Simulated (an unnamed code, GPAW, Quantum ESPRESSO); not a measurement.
# Bilayer T-ZrS2: surface electronic structure, part 7 of 8

Wanted: the bands by layer, the work function or ionisation potential, and valence spectra of bilayer T-ZrS2.

unnamed code, Quantum ESPRESSO 7.5 and GPAW 26.7.0; DFT, PBEsol, plane-wave PAW, default files, scalar-relativistic (the session's first sound run).

So far. Step 4 (Layer-resolved bands, DOS and potential): The largest force component on a free atom is 0.082 eV/Å. The relaxation held a dispersion term that this run leaves out, so the two needn't agree; the term doesn't enter the levels.

## Step 10: GPAW with atomic orbitals

This step: DFT, PBEsol, PAW datasets of GPAW, numerical atomic orbitals (LCAO), scalar-relativistic (GPAW 26.7.0).

An atomic-orbital basis pays off in large cells; this run shows what it costs in accuracy.

File run.py:

```python
import json
import numpy as np
from ase import Atoms
from ase.parallel import paropen
from gpaw import GPAW, PW, FermiDirac, Mixer, MixerDif, setup_paths

setup_paths.insert(0, '.')
atoms = Atoms(['S', 'Zr', 'S', 'S', 'Zr', 'S'],
              cell=[[3.629999, -0.0, 0.0], [-1.815, 3.143671, 0.0], [0.0, 0.0, 23.76564]],
              scaled_positions=[[0.333333, 0.666667, 0.677561], [-0.0, 0.0, 0.616846], [0.666667, 0.333333, 0.556129], [0.333333, 0.666667, 0.443871], [0.0, -0.0, 0.383154], [0.666667, 0.333333, 0.322439]],
              pbc=(True, True, True))
params = dict(mode='lcao',
              xc='PBEsol',
              kpts={'size': (12, 12, 1), 'gamma': True},
              occupations=FermiDirac(0.02),
              nbands=-9,
              maxiter=200,
              txt='gs.txt',
              basis='dzp',
              h=0.2,
              mixer=Mixer(0.05, 8, 80))
atoms.calc = calc = GPAW(**params)
atoms.get_potential_energy()
ef = calc.get_fermi_level()
nk, ns = len(calc.get_ibz_k_points()), calc.get_number_of_spins()
out = dict(free=atoms.get_potential_energy(force_consistent=True), ef=ef, nel=calc.get_number_of_electrons(), cell=atoms.cell[:], frac=atoms.get_scaled_positions(wrap=False),
           eig=[[calc.get_eigenvalues(k, s) for k in range(nk)] for s in range(ns)], forces=atoms.get_forces(apply_constraint=False))
out['v'] = calc.get_electrostatic_potential().mean(axis=(0, 1))
out['site_potential'] = calc.get_atomic_electrostatic_potentials()
dos = calc.dos(shift_fermi_level=False)
e = ef + np.arange(-30, 12, 0.05)
out['e'], out['dos'] = e - ef, dos.raw_dos(e, width=0.12)
kpts = [[0.333333, 0.333333, 0.0], [0.316667, 0.316667, 0.0], [0.3, 0.3, 0.0], [0.283333, 0.283333, 0.0], ..., [0.35, 0.3, 0.0]]  # list cut here
bands = calc.fixed_density(kpts=kpts, symmetry='off', txt='bands.txt')
out['band_e'] = [[bands.get_eigenvalues(k, s) for k in range(len(kpts))] for s in range(ns)]
bands.write('bands.gpw', mode='all')
with paropen('out.json', 'w') as f:
    json.dump(out, f, default=lambda a: a.tolist())
```

Launch:

```sh
$ gpaw-setup -f PBEsol S > setup.log
$ gpaw-setup -f PBEsol Zr > setup.log
$ OMP_NUM_THREADS=1 mpirun -n 8 gpaw python run.py > run.log
```

Numbers of over 12 decimals in the logs are rounded to 6 here.

The log of the run:

```text
__  _  _
 | _ |_)|_||  |
 |__||  | ||/\| - 26.7.0

units:  Angstrom and eV
cores:  8
OpenMP: True

Versions:

Paths:

Git-hashes:

OMP_NUM_THREADS: 1

Environment variables:
  GPAW_CPUPY:          False
  GPAW_DEBUG:          False
  GPAW_MPI_BACKEND:    cgpaw
  GPAW_MPI_OPTIONS:    None
  GPAW_NO_C_EXTENSION: False
  GPAW_NO_GPU_MPI:     False
  GPAW_TRACE:          False
  GPAW_USE_GPUS:       False

Input parameters:
  mode=LCAO(),
  basis={'default': 'dzp'},
  h=0.2,
  kpts=MonkhorstPack(size=(12, 12, 1), gamma=True),
  maxiter=200,
  mixer=Pulay(name='pulay', nmaxold=8, beta=0.05, weight=80, sigma=0.015, g_ss=None),
  nbands=-9,
  occupations=Occupations(name='fermi-dirac', width=0.02, fixmagmom=False),
  xc=XC(name='PBEsol')

         S

       Zr
            S

         S

       Zr
            S

Atoms  # Å, Bohr magnetons
|   | symbol |         x |        y |         z |    initial magnetic moments |
|---|--------|-----------|----------|-----------|-----------------------------|
| 0 |      S | -0.000002 | 2.095782 | 16.102671 | ( 0.0000,  0.0000,  0.0000) |
| 1 |     Zr |  0.000000 | 0.000000 | 14.659740 | ( 0.0000,  0.0000,  0.0000) |
| 2 |      S |  1.815001 | 1.047889 | 13.216762 | ( 0.0000,  0.0000,  0.0000) |
| 3 |      S | -0.000002 | 2.095782 | 10.548878 | ( 0.0000,  0.0000,  0.0000) |
| 4 |     Zr |  0.000000 | 0.000000 |  9.105900 | ( 0.0000,  0.0000,  0.0000) |
| 5 |      S |  1.815001 | 1.047889 |  7.662969 | ( 0.0000,  0.0000,  0.0000) |

Unit cell  # Å
| periodic |         x |         y |         z |   lengths |     angles |
|----------|-----------|-----------|-----------|-----------|------------|
|      yes |  3.629999 | -0.000000 |  0.000000 |  3.629999 |  90.000000 |
|      yes | -1.815000 |  3.143671 |  0.000000 |  3.629999 |  90.000000 |
|      yes |  0.000000 |  0.000000 | 23.765640 | 23.765640 | 120.000010 |

Number of symmetries: 2
Symmetry operations  # r_c * U_cc + t_c -> r_c
|   | kind |            matrix            |
|---|------|------------------------------|
| 0 |  E   |  1, 0, 0,  0, 1, 0,  0, 0, 1 |
| 1 |  i   | -1, 0, 0,  0,-1, 0,  0, 0,-1 |

BZ-sampling:
  Number of BZ points: 144
  Number of IBZ points: 74

  Monkhorst-Pack size: [12, 12, 1]
  Monkhorst-Pack shift: [0.041667, 0.041667, 0.0]

K-points  # in reciprocal-cell coordinates
|     |                                coordinates |     weight |
|-----|--------------------------------------------|------------|
|   0 | ( -0.00000000,  -0.00000000,   0.00000000) | 0.00694444 |
|   1 | ( -0.00000000,   0.08333333,   0.00000000) | 0.01388889 |
|   2 | ( -0.00000000,   0.16666667,   0.00000000) | 0.01388889 |
|   3 | ( -0.00000000,   0.25000000,   0.00000000) | 0.01388889 |
|   4 | ( -0.00000000,   0.33333333,   0.00000000) | 0.01388889 |
|   5 | ( -0.00000000,   0.41666667,   0.00000000) | 0.01388889 |
|   6 | ( -0.00000000,   0.50000000,   0.00000000) | 0.00694444 |
|   7 | (  0.08333333,  -0.41666667,   0.00000000) | 0.01388889 |
|   8 | (  0.08333333,  -0.33333333,   0.00000000) | 0.01388889 |
|   9 | (  0.08333333,  -0.25000000,   0.00000000) | 0.01388889 |
| ... |                                            |            |
|  73 | (  0.50000000,   0.50000000,   0.00000000) | 0.00694444 |

basis functions: 110
Spin-components: 1 (collinear spins)
Bands:           33
Projectors:      32
Spin-degeneracy: 2
Datatype:        <class 'complex'>

  Storage: CPU
  Wave functions: 4_297_920 bytes (537_240 per core)

Parallelization:
  kpt:    8
  domain: 1
  band:   1

Density:
  Valence electrons: 48.0
  Components: 1
  Grid points: [ 16  16 120]
  Charge: 0.0  # |e|

Potential:
  Grid points: [ 16  16 120]

species:
  S:
    name:    Sulfur
    Z:       16.0
    valence: 6
    core:    10
    charge:  0.0  # [|e|]
    compensation charges:
      type: gauss
      rc: 0.24  # [Å]
      lmax: 2
    cutoffs:
      filter: 1.77  # [Å]
      core: 1.66  # [Å]
    projectors
    | kind |    occ | energy [eV] | rcut [Å] |
    |------|--------|-------------|----------|
    |   3s |  2.000 |     -17.192 |    0.974 |
    |   3p |  4.000 |      -6.978 |    0.979 |
    |    s |        |      10.020 |    0.974 |
    |    p |        |      20.234 |    0.979 |
    |    d |        |       0.000 |    0.900 |

    LCAO basis set for S:
      Name: dzp
      File: S.dzp.basis.gz
      Number of radial functions: 5
      Number of spherical harmonics: 13
        l=0, rc=5.5156 Bohr: 3s-sz confined orbital
        l=1, rc=6.9375 Bohr: 3p-sz confined orbital
        l=0, rc=3.0469 Bohr: 3s-dz split-valence wave
        l=1, rc=3.9375 Bohr: 3p-dz split-valence wave
        l=2, rc=6.9375 Bohr: d-type Gaussian polarization
      Number of RI-basis functions 0

  Zr:
    name:    Zirconium
    Z:       40.0
    valence: 12
    core:    28
    charge:  0.0  # [|e|]
    compensation charges:
      type: gauss
      rc: 0.40  # [Å]
      lmax: 2
    cutoffs:
      filter: 2.39  # [Å]
      core: 1.59  # [Å]
    projectors
    | kind |    occ | energy [eV] | rcut [Å] |
    |------|--------|-------------|----------|
    |   4s |  2.000 |     -54.429 |    1.323 |
    |   5s |  2.000 |      -4.463 |    1.323 |
    |   4p |  6.000 |     -32.434 |    1.334 |
    |   5p |  0.000 |      -1.454 |    1.334 |
    |   4d |  2.000 |      -3.613 |    1.244 |
    |    d |        |      23.598 |    1.244 |

    LCAO basis set for Zr:
      Name: dzp
      File: Zr.dzp.basis.gz
      Number of radial functions: 11
      Number of spherical harmonics: 29
        l=0, rc=3.8594 Bohr: 4s-sz confined orbital
        l=0, rc=10.2031 Bohr: 5s-sz confined orbital
        l=1, rc=4.4531 Bohr: 4p-sz confined orbital
        l=1, rc=13.3594 Bohr: 5p-sz confined orbital
        l=2, rc=7.9062 Bohr: 4d-sz confined orbital
        l=0, rc=2.2969 Bohr: 4s-dz split-valence wave
        l=0, rc=6.2344 Bohr: 5s-dz split-valence wave
        l=1, rc=2.7344 Bohr: 4p-dz split-valence wave
        l=1, rc=8.3594 Bohr: 5p-dz split-valence wave
        l=2, rc=4.6250 Bohr: 4d-dz split-valence wave
        l=1, rc=10.2031 Bohr: p-type Gaussian polarization
      Number of RI-basis functions 0

Reference energy: -239036.499080  # eV

eigensolver:
  <gpaw.new.lcao.eigensolver.LCAOEigensolver object at 0x13a716713e00>
density mixing:
  Pulay-Mixer
  Linear mixing parameters: 0.05
  Old densities: 8
  Fourier metric: weight=80, sigma=0.015

occupation numbers:
  Fermi-Dirac:
    width: 0.0200  # eV

FastPoissonSolver using
    Stencil: 8*3+1=25 point O(h^6) finite-difference Laplacian
    FFT axes: [np.int64(0), np.int64(1), np.int64(2)]
[...]
|   | kind |            matrix            |
|---|------|------------------------------|
| 0 |  E   |  1, 0, 0,  0, 1, 0,  0, 0, 1 |
| 1 |  i   | -1, 0, 0,  0,-1, 0,  0, 0,-1 |

BZ-sampling:
  Number of BZ points: 144
  Number of IBZ points: 74

  Monkhorst-Pack size: [12, 12, 1]
  Monkhorst-Pack shift: [0.041667, 0.041667, 0.0]

K-points  # in reciprocal-cell coordinates
|     |                                coordinates |     weight |
|-----|--------------------------------------------|------------|
|   0 | ( -0.00000000,  -0.00000000,   0.00000000) | 0.00694444 |
|   1 | ( -0.00000000,   0.08333333,   0.00000000) | 0.01388889 |
|   2 | ( -0.00000000,   0.16666667,   0.00000000) | 0.01388889 |
|   3 | ( -0.00000000,   0.25000000,   0.00000000) | 0.01388889 |
|   4 | ( -0.00000000,   0.33333333,   0.00000000) | 0.01388889 |
|   5 | ( -0.00000000,   0.41666667,   0.00000000) | 0.01388889 |
|   6 | ( -0.00000000,   0.50000000,   0.00000000) | 0.00694444 |
|   7 | (  0.08333333,  -0.41666667,   0.00000000) | 0.01388889 |
|   8 | (  0.08333333,  -0.33333333,   0.00000000) | 0.01388889 |
|   9 | (  0.08333333,  -0.25000000,   0.00000000) | 0.01388889 |
| ... |                                            |            |
|  73 | (  0.50000000,   0.50000000,   0.00000000) | 0.00694444 |

basis functions: 110
Spin-components: 1 (collinear spins)
Bands:           33
Projectors:      32
Spin-degeneracy: 2
Datatype:        <class 'complex'>

  Storage: CPU
  Wave functions: 4_297_920 bytes (537_240 per core)

Parallelization:
  kpt:    8
  domain: 1
  band:   1

Density:
  Valence electrons: 48.0
  Components: 1
  Grid points: [ 16  16 120]
  Charge: 0.0  # |e|

Potential:
  Grid points: [ 16  16 120]

species:
  S:
    name:    Sulfur
    Z:       16.0
    valence: 6
    core:    10
    charge:  0.0  # [|e|]
    compensation charges:
      type: gauss
      rc: 0.24  # [Å]
      lmax: 2
    cutoffs:
      filter: 1.77  # [Å]
      core: 1.66  # [Å]
    projectors
    | kind |    occ | energy [eV] | rcut [Å] |
    |------|--------|-------------|----------|
    |   3s |  2.000 |     -17.192 |    0.974 |
    |   3p |  4.000 |      -6.978 |    0.979 |
    |    s |        |      10.020 |    0.974 |
    |    p |        |      20.234 |    0.979 |
    |    d |        |       0.000 |    0.900 |

    LCAO basis set for S:
      Name: dzp
      File: S.dzp.basis.gz
      Number of radial functions: 5
      Number of spherical harmonics: 13
        l=0, rc=5.5156 Bohr: 3s-sz confined orbital
        l=1, rc=6.9375 Bohr: 3p-sz confined orbital
        l=0, rc=3.0469 Bohr: 3s-dz split-valence wave
        l=1, rc=3.9375 Bohr: 3p-dz split-valence wave
        l=2, rc=6.9375 Bohr: d-type Gaussian polarization
      Number of RI-basis functions 0

  Zr:
    name:    Zirconium
    Z:       40.0
    valence: 12
    core:    28
    charge:  0.0  # [|e|]
    compensation charges:
      type: gauss
      rc: 0.40  # [Å]
      lmax: 2
    cutoffs:
      filter: 2.39  # [Å]
      core: 1.59  # [Å]
    projectors
    | kind |    occ | energy [eV] | rcut [Å] |
    |------|--------|-------------|----------|
    |   4s |  2.000 |     -54.429 |    1.323 |
    |   5s |  2.000 |      -4.463 |    1.323 |
    |   4p |  6.000 |     -32.434 |    1.334 |
    |   5p |  0.000 |      -1.454 |    1.334 |
    |   4d |  2.000 |      -3.613 |    1.244 |
    |    d |        |      23.598 |    1.244 |

    LCAO basis set for Zr:
      Name: dzp
      File: Zr.dzp.basis.gz
      Number of radial functions: 11
      Number of spherical harmonics: 29
        l=0, rc=3.8594 Bohr: 4s-sz confined orbital
        l=0, rc=10.2031 Bohr: 5s-sz confined orbital
        l=1, rc=4.4531 Bohr: 4p-sz confined orbital
        l=1, rc=13.3594 Bohr: 5p-sz confined orbital
        l=2, rc=7.9062 Bohr: 4d-sz confined orbital
        l=0, rc=2.2969 Bohr: 4s-dz split-valence wave
        l=0, rc=6.2344 Bohr: 5s-dz split-valence wave
        l=1, rc=2.7344 Bohr: 4p-dz split-valence wave
        l=1, rc=8.3594 Bohr: 5p-dz split-valence wave
        l=2, rc=4.6250 Bohr: 4d-dz split-valence wave
        l=1, rc=10.2031 Bohr: p-type Gaussian polarization
      Number of RI-basis functions 0

Reference energy: -239036.499080  # eV

eigensolver:
  <gpaw.new.lcao.eigensolver.LCAOEigensolver object at 0x13a716a31be0>
density mixing:
  Pulay-Mixer
  Linear mixing parameters: 0.05
  Old densities: 8
  Fourier metric: weight=80, sigma=0.015

occupation numbers:
  Fermi-Dirac:
    width: 0.0200  # eV

FastPoissonSolver using
    Stencil: 8*3+1=25 point O(h^6) finite-difference Laplacian
    FFT axes: [np.int64(0), np.int64(1), np.int64(2)]
    FST axes: []

xc functional:
  name: PBEsol with 2 nearest neighbor stencil
interpolation: tri-quintic # 5. degree polynomial

convergence criteria:
- Maximum [total energy] change in last 3 cyles: 0.0005 eV / valence electron
- Maximum integral of absolute [dens]ity change: 0.0001 electrons / valence electron
- Maximum integral of absolute [eigenst]ate change: 4e-08 eV^2 / valence electron
maximum number of iterations: 200

SCF iterations
|iter     |      energy | eigst |  dens |
|---------|-------------|-------|-------|
|iter:   1|  -41.696595 |      c|       |
|iter:   2|  -41.553443 |      c| -1.21 |
|iter:   3|  -41.101462 |      c| -1.25 |
|iter:   4|  -41.124677 |      c| -1.52 |
|iter:   5|  -41.055634 |      c| -1.61 |
|iter:   6|  -41.111633 |      c| -1.81 |
|iter:   7|  -41.074369 |      c| -1.73 |
|iter:   8|  -41.054660 |      c| -2.07 |
|iter:   9|  -41.052299c|      c| -2.51 |
|iter:  10|  -41.051208c|      c| -2.68 |
|iter:  11|  -41.051224c|      c| -3.66 |
|iter:  12|  -41.051200c|      c| -3.54 |
|iter:  13|  -41.051199c|      c| -4.16c|

Converged in 13 steps
Energy contributions relative to reference atoms: (reference = -239036.499080)

Energy contributions:
  Kinetic:          55.403516
  Coulomb:         -58.744852
  Zero:              0.241455
  External:          0.000000
  Xc:              -37.951318
  Entropy:          -0.000000
  Spinorbit:         0.000000
  ----------------------------
  Free energy:     -41.051199
  Extrapolated:    -41.051199

dipole moment: (-13.243102, -22.937729, -0.000000)  # |e|*Ang

Fermi level: -0.222
Eigenvalues  # (at kpt = [-0.000, -0.000, 0.000])
| band index |      eig [eV] | occ [0-2] |
|------------|---------------|-----------|
|          0 |       -49.486 |     2.000 |
|        ... |               |           |
|         16 |        -3.522 |     2.000 |
|         17 |        -3.521 |     2.000 |
|         18 |        -2.078 |     2.000 |
|         19 |        -0.891 |     2.000 |
|         20 |        -0.757 |     2.000 |
|         21 |        -0.756 |     2.000 |
|         22 |        -0.633 |     2.000 |
|         23 |        -0.632 |     2.000 |
|         24 |         0.806 |     0.000 |
|         25 |         0.807 |     0.000 |
|         26 |         0.846 |     0.000 |
|         27 |         0.847 |     0.000 |
|         28 |         1.787 |     0.000 |
|         29 |         1.987 |     0.000 |
|         30 |         4.452 |     0.000 |
|         31 |         4.454 |     0.000 |
|         32 |         4.800 |     0.000 |

Gap: 0.864 eV
Transition (v -> c):
  (s=0, k=0, n=23, [-0.00, -0.00, 0.00]) -> (s=0, k=73, n=24, [0.50, 0.50, 0.00])
Direct/indirect transitions are different
Direct gap: 1.438 eV
Transition at: (s=0, k=0, n=23, [-0.00, -0.00, 0.00])

Forces  # eV/Ang
|        x |        y |        z |
|----------|----------|----------|
|  0.00034 | -0.00017 |  0.35146 |  # S    0
|  0.00001 | -0.00000 |  0.06915 |  # Zr   1
| -0.00033 |  0.00017 | -0.30516 |  # S    2
|  0.00033 | -0.00017 |  0.30516 |  # S    3
| -0.00001 |  0.00000 | -0.06915 |  # Zr   4
| -0.00034 |  0.00017 | -0.35146 |  # S    5

```

Numbers from this step:

```yaml
free_energy: -41.05 eV
fermi_energy: -0.2224 eV
gap_on_the_k_mesh: 0.8639 eV
ionisation_potential_upper_face: 6.353 eV
upper_vacuum_level_less_the_lowest_empty_level_kohn_sham_affinity: 5.489 eV
ionisation_potential_lower_face: 6.353 eV
```

A(k,E), total over k along the path and E. Zero: valence-band maximum.

Ten even steps from '0' (0.0 eV⁻¹) to '9' (7.3 eV⁻¹), each cell a mean:
```
001234455431013444210000000000
000000000000000000000000000000
123344321000000001234566654211
764210023321012234554322224677
444344321123332343100000000023
112344567873135410000000002421
000000000025763334432110232000
000000000000000000011233200000
000000000012431000000000000000
000000233378687533210000000000
000233215650004555554455421000
344211343302221220123333454443
986666542000000023122222236789
114664444333333345656678766521
443225654565556544543233332244
976665333222222233343211112468
011111112221112221123311123410
000000000000000000000123320000
000000000000000000000000000000
000000000000000000000000000000
000000000000000000000000000000
000000000000000000000000000000
```
Columns: k along the path (Å⁻¹) from 0 to 2.73; rows upwards: E (eV) from -7.29 to 4.88.

Peaks of A(k,E) at the labelled points: for each region the eleven nearest the zero at most, each over 6 % of that point's highest, and the highest may be left out; weight and spread sum the levels within three half widths or 0.3 eV, so near peaks share levels. Peaks of the spectral function, the first 40 of 87 rows:

```
point  weight on  E (eV)  A (1/eV)  weight near the peak  rms spread of levels (eV)
    K      total   -3.75     9.663                     5                      0.109
    K      total   -3.53     11.52                     6                      0.177
    K      total   -3.25     5.013                     3                      0.132
    K      total   -2.09     10.81                     5                      0.099
    K      total   -1.89     10.41                     5                      0.099
    K      total   -1.53     4.658                     1                          0
    K      total    2.27     6.235                     2                      0.045
    K      total    2.95     8.974                     4                       0.11
    K      total    3.15     8.922                     4                       0.11
    K        top   -3.73     1.657                 1.394                      0.093
    K        top   -3.53     4.316                 1.713                      0.156
    K        top   -3.25     1.636                 1.241                      0.123
    K        top   -2.09     3.764                  1.64                      0.098
    K        top   -1.89     3.154                  1.64                      0.098
    K        top   -1.53     1.104                 0.223                          0
    K        top    2.27     2.393                 0.767                      0.045
    K        top    2.95     3.483                 1.555                       0.11
    K        top    3.15     3.469                 1.555                       0.11
    K     middle   -3.75     6.353                 2.213                      0.088
    K     middle   -3.61     3.889                 2.213                      0.088
    K     middle   -3.23     1.749                 0.517                      0.129
    K     middle   -2.09     3.284                 1.721                      0.097
    K     middle   -1.89       4.1                 1.721                      0.097
    K     middle   -1.53      2.45                 0.553                          0
    K     middle    2.25     1.454                 0.466                      0.045
    K     middle    2.95     2.007                 0.891                       0.11
    K     middle    3.15     1.984                 0.891                       0.11
    Γ      total   -4.51     4.068                     1                          0
    Γ      total   -3.69     4.158                     1                          0
    Γ      total   -2.91     15.03                     4                       0.02
    Γ      total   -1.45     4.108                     1                          0
    Γ      total   -0.11     11.45                     5                      0.096
    Γ      total   -0.01     10.92                     5                      0.096
    Γ      total    1.45     14.97                     4                       0.02
    Γ      total    2.43     4.661                     2                        0.1
    Γ      total    2.61     4.632                     2                        0.1
    Γ        top   -4.51     1.237                 0.303                          0
    Γ        top   -3.69     1.599                 0.388                          0
    Γ        top   -2.91     5.056                 1.346                       0.02
    Γ        top   -1.45     1.349                 0.329                          0
```

(Continued in part 8 of 8.)

[Logs are printed without paths, hosts, clocks, repeated set-up lines and the standing remarks that a program may print on its own settings, such as how far it seeks lower states.]

[Hosts, paths, dates, database ids (printed as entryN), source tags and the programs' standing remarks are cut or masked in the printed files.]

[Maps of the electrostatic potential energy from the unnamed code leave out the sawtooth potential of an applied field or a dipole correction, so their vacuum need not be flat; work functions include it.]
